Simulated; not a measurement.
# The substitutional impurity Pb_Al in AlGaN2 (P3m1) at charge 0

Wanted: the geometry of Pb_Al at charge 0 in AlGaN2 (P3m1), and the states that it brings. We take a cell of 72 host atoms with 1 Al taken out and 1 Pb put in.

Calculated with an electronic-structure code; plane-wave PAW DFT, PBEsol; relaxation and single points of a defect supercell.

## 1. The structure

The cell holds 72 atoms: 17 Al, 18 Ga, 36 N and 1 Pb. Its edges and angles: a = 9.440 Å, b = 9.440 Å, c = 10.193 Å, α = 90.0°, β = 90.0°, γ = 120.0°. It derives from AlGaN2 (space group P3m1). Nearest the centre at fractional (0.667, 0.667, 0.500): Pb65 at 0.00 Å, N68 at 1.90 Å, N47 at 1.91 Å, N71 at 1.91 Å, N39 at 1.91 Å, Ga46 at 3.12 Å, Ga70 at 3.12 Å, Ga38 at 3.12 Å.

Structure file:

```xyz
72
Lattice="9.4401 0.0000 0.0000 -4.7200 8.1753 0.0000 0.0000 0.0000 10.1926" Properties=species:S:1:pos:R:3 pbc="T T T"
Al    0.0000    0.0000    5.0939
Ga    1.5733    0.9084    2.5339
N     1.5733    0.9084    0.5736
N     0.0000    0.0000    3.1959
Al    0.0000    0.0000   10.1902
Ga    1.5733    0.9084    7.6302
N     1.5733    0.9084    5.6700
N     0.0000    0.0000    8.2923
Al   -1.5733    2.7251    5.0939
Ga    0.0000    3.6335    2.5339
N     0.0000    3.6335    0.5736
N    -1.5733    2.7251    3.1959
Al   -1.5733    2.7251   10.1902
Ga    0.0000    3.6335    7.6302
N     0.0000    3.6335    5.6700
N    -1.5733    2.7251    8.2923
Al   -3.1467    5.4502    5.0939
Ga   -1.5733    6.3586    2.5339
N    -1.5733    6.3586    0.5736
N    -3.1467    5.4502    3.1959
Al   -3.1467    5.4502   10.1902
Ga   -1.5733    6.3586    7.6302
N    -1.5733    6.3586    5.6700
N    -3.1467    5.4502    8.2923
Al    3.1467    0.0000    5.0939
Ga    4.7200    0.9084    2.5339
N     4.7200    0.9084    0.5736
N     3.1467    0.0000    3.1959
Al    3.1467    0.0000   10.1902
Ga    4.7200    0.9084    7.6302
N     4.7200    0.9084    5.6700
N     3.1467    0.0000    8.2923
Al    1.5733    2.7251    5.0939
Ga    3.1467    3.6335    2.5339
N     3.1467    3.6335    0.5736
N     1.5733    2.7251    3.1959
Al    1.5733    2.7251   10.1902
Ga    3.1467    3.6335    7.6302
N     3.1467    3.6335    5.6700
N     1.5733    2.7251    8.2923
Al    0.0000    5.4502    5.0939
Ga    1.5733    6.3586    2.5339
N     1.5733    6.3586    0.5736
N     0.0000    5.4502    3.1959
Al    0.0000    5.4502   10.1902
Ga    1.5733    6.3586    7.6302
N     1.5733    6.3586    5.6700
N     0.0000    5.4502    8.2923
Al    6.2934    0.0000    5.0939
Ga    7.8667    0.9084    2.5339
N     7.8667    0.9084    0.5736
N     6.2934    0.0000    3.1959
Al    6.2934    0.0000   10.1902
Ga    7.8667    0.9084    7.6302
N     7.8667    0.9084    5.6700
N     6.2934    0.0000    8.2923
Al    4.7200    2.7251    5.0939
Ga    6.2934    3.6335    2.5339
N     6.2934    3.6335    0.5736
N     4.7200    2.7251    3.1959
Al    4.7200    2.7251   10.1902
Ga    6.2934    3.6335    7.6302
N     6.2934    3.6335    5.6700
N     4.7200    2.7251    8.2923
Pb    3.1467    5.4502    5.0939
Ga    4.7200    6.3586    2.5339
N     4.7200    6.3586    0.5736
N     3.1467    5.4502    3.1959
Al    3.1467    5.4502   10.1902
Ga    4.7200    6.3586    7.6302
N     4.7200    6.3586    5.6700
N     3.1467    5.4502    8.2923
```

Known beforehand: the electronic dielectric constant, (5.11, 5.11, 5.28), and the static one, (9.11, 9.11, 10.27), from a response run on this crystal (DFPT, PBEsol) at that run's own cell.

The cell's shortest repeat is 9.4 Å.

Spin is on, and the cell's moment is fixed at 1 μB.

## 2. Relaxation, PBEsol

Each atom starts 0.05 Å or so off its site in a random direction: a symmetric start keeps its symmetry, and would miss off-centre moves and Jahn–Teller distortions. Forces are taken at one point at (¼, ¼, ¼). The electron count is odd, so at least one spin is unpaired; this run locks the moment at 1 μB.

File q0_M1.relax/input.yaml:

```yaml
crystal:
  lattice:
    - [3.14668549, 0.0, 0.0]
    - [-1.57334275, 2.72510957, 0.0]
    - [0.0, 0.0, 5.09631801]
  atoms:
    - { symbol: Al, position: [0.0, 0.0, 0.99952902] }
    - { symbol: Ga, position: [0.66666667, 0.33333333, 0.4972043] }
    - { symbol: "N", position: [0.66666667, 0.33333333, 0.11255905] }
    - { symbol: "N", position: [0.0, 0.0, 0.62710764] }
  supercell: [3, 3, 2]
  defects: [{ substitution: { at: 64, symbol: Pb } }]
basis:
  ecutwfc: 420
  xc_grid: 2
hamiltonian:
  xc: pbesol
kpoints:
  mp_grid: { grid: [1, 1, 1], shift: [0.25, 0.25, 0.25] }
magnetization:
  spin_polarized: true
  initial_magnetization: 1
  spin_locking: { lock_magnetization: hard }
scf:
  occupations: { method: fixed }
  max_iter: 60
output:
  forces: true
  charged_corrections: { epsilon: [5.11, 5.11, 5.28], static_epsilon: [9.11, 9.11, 10.27] }
relax:
  f_tol: 0.02
  max_steps: 80
  random_displacement: { amplitude: 0.05, seed: 6111 }
checkpoint:
  write: "../q0_M1.relax.run"
  compress: false
  write_wavefunctions: true
  write_every: 100000
```

Run with:

```console
$ dft run input.yaml --threads 4 --pin off --max-ram 7536MiB --backend cpu --events-out ev --progress --plain --runs-dir out
```

Numbers of over 12 decimals in the logs are rounded to 6 here.

The log of the run:

```text
[... repeated set-up lines and file paths are left out, and long positions are rounded to six places ...]
Engine: dft, aarch64-unknown-linux-gnu
Pseudopotentials: kind: paw
Pseudopotential: Al, paw, valence charge 3, recommended cutoff 420 eV (normal), Al.paw
Pseudopotential: Ga, paw, valence charge 13, recommended cutoff 420 eV (normal), Ga.paw
Pseudopotential: N, paw, valence charge 5, recommended cutoff 420 eV (normal), N.paw
Pseudopotential: Pb, paw, valence charge 14, recommended cutoff 420 eV (normal), Pb.paw
Functional definition: PBEsol
  exchange = pbesol_x
  correlation = pbesol_c
Crystal: 72 atoms, lattice volume = 786.622 Å³
Basis set: ecut = 420 eV, 15335 PW (Γ), exchange–correlation on 128×128×144 points (8 copies of the dense FFT grid, shifted against one another)
Bands: 312, of which v1, the nominal top of the filled ones, is band 240 counted from 1 (239 counted from 0)
Symmetry: 1 space group operations
k-points: 1
Non-local potential: Al, projectors of the file, l = 0: 2, l = 1: 2, l = 2: 1
Non-local potential: Ga, projectors of the file, l = 0: 2, l = 1: 2, l = 2: 3, l = 3: 1
Non-local potential: N, projectors of the file, l = 0: 2, l = 1: 2, l = 2: 1
Non-local potential: Pb, projectors of the file, l = 0: 2, l = 1: 2, l = 2: 2, l = 3: 2
PAW form: soft (Blöchl's): semilocal exchange-correlation on the pseudo side does not see the compensation charge
PAW frozen core: Al, regenerated for the run's functional, and the local potential with it (the file was generated under x = pbe(κ = 0.804, μ = 0.219515), c = pbe(β = 0.066725))
PAW frozen core: Ga, regenerated for the run's functional, and the local potential with it (the file was generated under x = pbe(κ = 0.804, μ = 0.219515), c = pbe(β = 0.066725))
PAW frozen core: N, regenerated for the run's functional, and the local potential with it (the file was generated under x = pbe(κ = 0.804, μ = 0.219515), c = pbe(β = 0.066725))
PAW frozen core: Pb, regenerated for the run's functional, and the local potential with it (the file was generated under x = pbe(κ = 0.804, μ = 0.219515), c = pbe(β = 0.066725))
PAW one-centre angular grid: Al, 110 points (default); XC on 64 Gauss nodes
PAW one-centre angular grid: Ga, 590 points (default); XC on 64 Gauss nodes
PAW one-centre angular grid: N, 110 points (default); XC on 64 Gauss nodes
PAW one-centre angular grid: Pb, 590 points (default); XC on 64 Gauss nodes
Initial density: superposition of atomic densities (chi_scale 0.1, normalization cell, long waves kept (reshape's long-wave potential 0.21 eV rms))
Starting moments: Σ|m| = 1 μB on 72 of 72 sites
Initial wavefunctions: pseudopotential atomic-orbital guess
Functional: x = pbesol(κ = 0.804, μ = 0.123457), c = pbesol(β = 0.046)
SCF iter   1: F=—  HF=-101771.562225 eV  |F-HF|=—  |Δ(HF+E_count)|=         —  Δρ=5.78e-2 (↑5.70e-2 ↓5.78e-2)  dr2=1.12e2  dr2_m=1.40e-2  M=1.000 μB ∫|m|=1.024 μB  β_m=0.30  ethr=3.10e-3  ⟨swp⟩=5.0  Hψ=2248  notcnv=0  defer=138
preconditioner: auto → Resta (q_TF=auto, 2.512 Å⁻¹)  ε∞=4.1  [insulator: Δε(μ)=0.680 eV  Ē_g=16.542 eV  n_scr=212 (ndim 8)  ℏωp=29.0 eV  f_vac=0.000  ε∞_Penn≈4.1]
spin=Collinear: Resta preconditioning applied to the charge; magnetization (m = ρ↑ − ρ↓) channel mixes plain (no charge-response kernel on spin).
SCF iter   2: F=—  HF=-101747.147108 eV  |F-HF|=—  |Δ(HF+E_count)|=    2.44e1  Δρ=3.19e-2 (↑3.11e-2 ↓3.19e-2)  dr2=3.24e1  dr2_m=7.60e-3  M=1.000 μB ∫|m|=1.024 μB  β_m=0.46  ethr=3.10e-3  ⟨swp⟩=3.0  Hψ=1093  notcnv=0  defer=134
SCF iter   3: F=—  HF=-101737.858566 eV  |F-HF|=—  |Δ(HF+E_count)|=    9.29e0  Δρ=1.19e-2 (↑1.14e-2 ↓1.19e-2)  dr2=2.69e0  dr2_m=8.83e-3  M=1.000 μB ∫|m|=1.119 μB  β_m=0.68  ethr=3.10e-3  ⟨swp⟩=3.5  Hψ=1174  notcnv=0  defer=139
SCF iter   4: F=—  HF=-101737.116852 eV  |F-HF|=—  |Δ(HF+E_count)|=   7.42e-1  Δρ=1.60e-3 (↑1.60e-3 ↓1.60e-3)  dr2=9.34e-2  dr2_m=1.58e-3  M=1.000 μB ∫|m|=1.081 μB  β_m=0.72  ethr=5.62e-4  ⟨swp⟩=3.5  Hψ=868  notcnv=0  defer=141
SCF iter   5: F=—  HF=-101737.119989 eV  |F-HF|=—  |Δ(HF+E_count)|=   3.14e-3  Δρ=1.09e-3 (↑1.09e-3 ↓1.05e-3)  dr2=2.25e-2  dr2_m=5.27e-4  M=1.000 μB ∫|m|=1.075 μB  β_m=0.74  ethr=1.95e-5  ⟨swp⟩=5.0  Hψ=1079  notcnv=0  defer=141
SCF iter   6: F=—  HF=-101737.120471 eV  |F-HF|=—  |Δ(HF+E_count)|=   4.81e-4  Δρ=3.15e-4 (↑3.15e-4 ↓3.05e-4)  dr2=2.83e-3  dr2_m=4.35e-5  M=1.000 μB ∫|m|=1.065 μB  β_m=0.71  ethr=4.70e-6  ⟨swp⟩=4.0  Hψ=1200  notcnv=0  defer=141
SCF iter   7: F=—  HF=-101737.120749 eV  |F-HF|=—  |Δ(HF+E_count)|=   2.78e-4  Δρ=7.26e-5 (↑7.04e-5 ↓7.26e-5)  dr2=1.45e-4  dr2_m=3.22e-6  M=1.000 μB ∫|m|=1.062 μB  β_m=0.85  ethr=5.91e-7  ⟨swp⟩=2.5  Hψ=1109  notcnv=0  defer=141
SCF iter   8: F=—  HF=-101737.120829 eV  |F-HF|=—  |Δ(HF+E_count)|=   8.09e-5  Δρ=5.16e-5 (↑5.13e-5 ↓5.16e-5)  dr2=8.11e-5  dr2_m=2.78e-7  M=1.000 μB ∫|m|=1.062 μB  β_m=0.76  ethr=3.03e-8  ⟨swp⟩=3.0  Hψ=1185  notcnv=0  defer=141
SCF iter   9: F=-101737.120816 eV  HF=-101737.120818 eV  |F-HF|=1.81e-6  |Δ(HF+E_count)|=   1.16e-5  Δρ=1.10e-5 (↑1.06e-5 ↓1.10e-5)  dr2=4.03e-6  dr2_m=3.09e-8  M=1.000 μB ∫|m|=1.062 μB  ethr=2.09e-9  ⟨swp⟩=4.5  Hψ=2468  notcnv=0
SCF 1 converged in 9 iterations: F = -101737.120816 eV  dr2 = 4.03e-6
  greatest PAW one-centre occupation: 0.996 electrons in one spin orbital (limit 2), on the Ga atom at site 65 (counted from 0), in its partial waves of l = 2
relax step   1: F+E_penalty+E_count = -101737.12081604 eV  Δ(F+E_penalty+E_count) = +0.000e0 eV  max|allowed force component| = 8.396e0 eV/Å  Δτ_max = 0.0000 Å  (9 SCF iters, dr2 threshold 1.00e-5 eV, accepted)
[... the SCF cycles and remarks between the steps are left out from here to the last step ...]
relax step   2: F+E_penalty+E_count = -101741.96926570 eV  Δ(F+E_penalty+E_count) = -4.848e0 eV  max|allowed force component| = 2.815e0 eV/Å  Δτ_max = 0.1956 Å  (7 SCF iters, dr2 threshold 1.00e-4 eV, accepted)
relax step   3: F+E_penalty+E_count = -101743.31288478 eV  Δ(F+E_penalty+E_count) = -1.344e0 eV  max|allowed force component| = 2.348e-1 eV/Å  Δτ_max = 0.2000 Å  (7 SCF iters, dr2 threshold 1.00e-4 eV, accepted)
relax step   4: F+E_penalty+E_count = -101743.31460298 eV  Δ(F+E_penalty+E_count) = -1.718e-3 eV  max|allowed force component| = 4.271e-1 eV/Å  Δτ_max = 0.1218 Å  (8 SCF iters, dr2 threshold 3.45e-6 eV, accepted)
relax step   5: F+E_penalty+E_count = -101743.34118862 eV  Δ(F+E_penalty+E_count) = -2.659e-2 eV  max|allowed force component| = 7.610e-2 eV/Å  Δτ_max = 0.0860 Å  (7 SCF iters, dr2 threshold 1.14e-5 eV, accepted)
relax step   6: F+E_penalty+E_count = -101743.34267997 eV  Δ(F+E_penalty+E_count) = -1.491e-3 eV  max|allowed force component| = 6.081e-2 eV/Å  Δτ_max = 0.0206 Å  (8 SCF iters, accepted)
relax step   7: F+E_penalty+E_count = -101743.34429655 eV  Δ(F+E_penalty+E_count) = -1.617e-3 eV  max|allowed force component| = 4.073e-2 eV/Å  Δτ_max = 0.0228 Å  (8 SCF iters, accepted)
relax step   8: F+E_penalty+E_count = -101743.34485056 eV  Δ(F+E_penalty+E_count) = -5.540e-4 eV  max|allowed force component| = 9.033e-3 eV/Å  Δτ_max = 0.0075 Å  (6 SCF iters, dr2 threshold 7.44e-7 eV, accepted)
iter 1 solved again at ethr=4.34e-12 eV; its pass at ethr=3.10e-3 eV (dr2=2.08e-8 eV) is discarded
SCF iter   1: F=—  HF=-101743.344851 eV  |F-HF|=—  |Δ(HF+E_count)|=         —  Δρ=1.08e-6 (↑1.08e-6 ↓8.20e-7)  dr2=2.07e-8  dr2_m=1.87e-9  M=1.000 μB ∫|m|=1.161 μB  β_m=0.30  ethr=4.34e-12  ⟨swp⟩=1.0  Hψ=1408  notcnv=0  defer=136
iter 2 did not close the SCF: its close was put off for a magnetic moment that had not settled (scf_convergence_deferred on its scf_iter line)
SCF iter   2: F=-101743.344851 eV  HF=-101743.344851 eV  |F-HF|=1.25e-9  |Δ(HF+E_count)|=  5.24e-10  Δρ=7.08e-7 (↑7.08e-7 ↓6.43e-7)  dr2=9.50e-9  dr2_m=1.20e-9  M=1.000 μB ∫|m|=1.161 μB  β_m=0.58  ethr=4.32e-12  ⟨swp⟩=3.5  Hψ=1328  notcnv=0
SCF iter   3: F=-101743.344851 eV  HF=-101743.344851 eV  |F-HF|=3.06e-10  |Δ(HF+E_count)|=   2.88e-9  Δρ=3.14e-7 (↑3.14e-7 ↓2.10e-7)  dr2=1.89e-9  dr2_m=1.64e-10  M=1.000 μB ∫|m|=1.161 μB  ethr=1.98e-12  ⟨swp⟩=1.5  Hψ=1598  notcnv=0
SCF 9 converged in 3 iterations: F = -101743.344851 eV  dr2 = 1.89e-9
relax step   9: F+E_penalty+E_count = -101743.34485056 eV  Δ(F+E_penalty+E_count) = -6.388e-9 eV  max|allowed force component| = 9.032e-3 eV/Å  Δτ_max = 0.0000 Å  (3 SCF iters, accepted)
NSCF: frozen V_eff on 1 k-points
the band table was solved once a step of the walk had ended and its energy, with any forces and stress, was formed, with the checks that follow a solve (2790 applications of the Hamiltonian). They found nothing against the state; [...]
SCF converged after 3 iterations
Magnetization: 1.0000 μB (240.0000 up, 239.0000 down)
Absolute magnetization: 1.1191 μB (∫|ρ↑−ρ↓|, with the PAW one-centre terms)
Spin contamination: 0.0023 ħ² per cell (⟨S²⟩ above its minimum at these occupations)
Per-site moments (μB) at R_I (Å): [(-0.00030131, 0.768123), (-3.7724936413582767e-6, 0.796860), (0.000577386, 0.784404), [... 69 left out ...]
Free energy (F): -101743.344851 eV
Harris-Foulkes:  -101743.344851 eV  (|F-HF|=3.06e-10)
Internal energy: -101743.344851 eV  (E = F + TS)
E sigma→0 (E₀):  -101743.344851 eV
Fermi energy:    10.999737 (↑ 10.999737, ↓ 8.487297) eV
--- Per-component energies (eV) ---
  E_band       = 56.022751
  E_kinetic    = 7577.163606
  E_local      = -46507.439240  (includes V_loc(G=0)·N_el)
  E_nonlocal   = 9909.432676
  E_hartree    = 21076.586336
  E_xc         = -4296.301089
  E_vxc        = -4455.244938  (∫ρ·V_xc dr)
  E_paw        = -57569.587233  (= ΣΔE_a)
  E_vpaw       = -8621.064276  (= ΣTr[D̂ρ^β])
  E_aug_tail   = 0.002255  (compensation charges beyond the density's cutoff)
  E_ewald      = -31950.134800
  E_core_change = 16.932638  (= ΣΔE_core)
  E_smearing   = -0.000000  (= −TS)
  E_closure    = 0.000000  (closes the sum)
  Σ components = -101743.344851   (vs F -101743.344851, Δ=0.00e0)
--- Forces (eV/Å), atoms counted from 1 ---
  atom   1  Al     0.00098249     0.00073098    -0.00061613
  atom   2  Ga    -0.00096398     0.00076120     0.00175008
  [... 31 atoms left out ...]
  atom  34  Ga     0.00014107     0.00317579     0.00067244
  [... 3 atoms left out ...]
  atom  38  Ga     0.00070599    -0.00065269    -0.00008916
  atom  39  N      0.00175870     0.00132770     0.00117482
  [... 2 atoms left out ...]
  atom  42  Ga     0.00212364    -0.00123459    -0.00014035
  [... 3 atoms left out ...]
  atom  46  Ga     0.00001343    -0.00003702    -0.00008307
  atom  47  N      0.00026452     0.00026703     0.00229623
  [... 17 atoms left out ...]
  atom  65  Pb     0.00285225    -0.00086718    -0.00903424
  [... 2 atoms left out ...]
  atom  68  N      0.00011238    -0.00015612     0.00418150
  [... 1 atom left out ...]
  atom  70  Ga     0.00134562    -0.00008757    -0.00004748
  atom  71  N     -0.00117429    -0.00241888     0.00113128
  [... 1 atom left out ...]
  max |Σ_I F_I| component: 1.62e-4 eV/Å
--- Band table (eV) ---
  k-point 0 ↑: bands = ["-7.1011", "-7.0543", "-7.0377", "-6.7307", [... 304 left out ...] "17.9642", "18.0558", "18.0885", "18.1346"]
  k-point 0 ↓: bands = ["-6.9860", "-6.9528", "-6.9335", "-6.7057", [... 304 left out ...] "17.9827", "18.0680", "18.0993", "18.1480"]
--- Relaxed structure (9 steps of the walk, 9 accepted, 0 SCFs on fresh bases) ---
  F+E_penalty+E_count = -101743.34485056 eV   max|allowed force component| = 9.032e-3 eV/Å
  atoms:
    - { symbol: Al, position: [0.004837, 0.005012, 0.500008] }
    - { symbol: Ga, position: [0.222110, 0.111322, 0.249172] }
    [... 31 atoms left out ...]
    - { symbol: Ga, position: [0.551672, 0.437833, 0.240131] }
    [... 3 atoms left out ...]
    - { symbol: Ga, position: [0.552838, 0.440433, 0.756257] }
    - { symbol: N, position: [0.537809, 0.410089, 0.568777] }
    [... 2 atoms left out ...]
    - { symbol: Ga, position: [0.551846, 0.781572, 0.240333] }
    [... 3 atoms left out ...]
    - { symbol: Ga, position: [0.553214, 0.780236, 0.756025] }
    - { symbol: N, position: [0.539928, 0.793521, 0.568251] }
    [... 17 atoms left out ...]
    - { symbol: Pb, position: [0.667547, 0.666057, 0.494120] }
    [... 2 atoms left out ...]
    - { symbol: N, position: [0.666426, 0.667068, 0.272724] }
    [... 1 atom left out ...]
    - { symbol: Ga, position: [0.893020, 0.780576, 0.756265] }
    - { symbol: N, position: [0.923559, 0.795730, 0.568790] }
    [... 1 atom left out ...]
```

Elapsed: 3.7 min, on 4 threads of Arm Neoverse V2, shared host; peak memory 2.8 GiB; 14 min of CPU time.

The steps of the relaxation:

```
step  energy less that of the first step (eV)  largest force component (eV/Å)
   1                                   0.0000                          8.3962
   2                                  -4.8485                          2.8152
   3                                  -6.1921                          0.2348
   4                                  -6.1938                          0.4271
   5                                  -6.2204                          0.0761
   6                                  -6.2219                          0.0608
   7                                  -6.2235                          0.0407
   8                                  -6.2240                          0.0090
   9                                  -6.2240                          0.0090
```

The atoms that moved most (Å, from the sites as typed, ahead of the random displacement, the mean shift of all atoms taken out):

```csv
atom,dx,dy,dz,length
N68,-0.002,0.001,-0.416,0.416
N71,0.245,0.145,0.128,0.312
N39,-0.003,-0.283,0.128,0.311
N47,-0.219,0.127,0.123,0.281
Ga66,0.047,0.031,-0.086,0.103
Ga34,-0.003,-0.056,-0.086,0.102
Ga42,-0.051,0.029,-0.084,0.102
Ga70,0.028,0.021,0.079,0.086
```

The largest force component ends at 0.0090 eV/Å, within the tolerance of 0.02 eV/Å. The energy fell by 6.22 eV, counted from the randomly displaced start.

Neighbours of Pb65 at the end:

```
atom  distance (Å)
 N47         2.218
 N39         2.227
 N71         2.227
 N68         2.257
Al17         3.180
Al57         3.180
Ga66         3.191
Ga34         3.191
 Al1         3.192
Al33         3.194
Al49         3.199
Al41         3.199
Ga42         3.204
Ga70         3.246
Ga38         3.247
```

(Part 1 of 2 ends here.)

[Logs are printed without paths, hosts, clocks, repeated set-up lines and the standing remarks that a program may print on its own settings, such as how far it seeks lower states.]

[Hosts, paths, dates, database ids (printed as entryN), source tags and the programs' standing remarks are cut or masked in the printed files.]

[A defect's name tells the site on which it was built; relaxed atoms can leave that site.]

[For some hosts the program warned that the k-mesh of the response run may be too coarse for force constants and the static dielectric constant; such warnings are not shown here.]
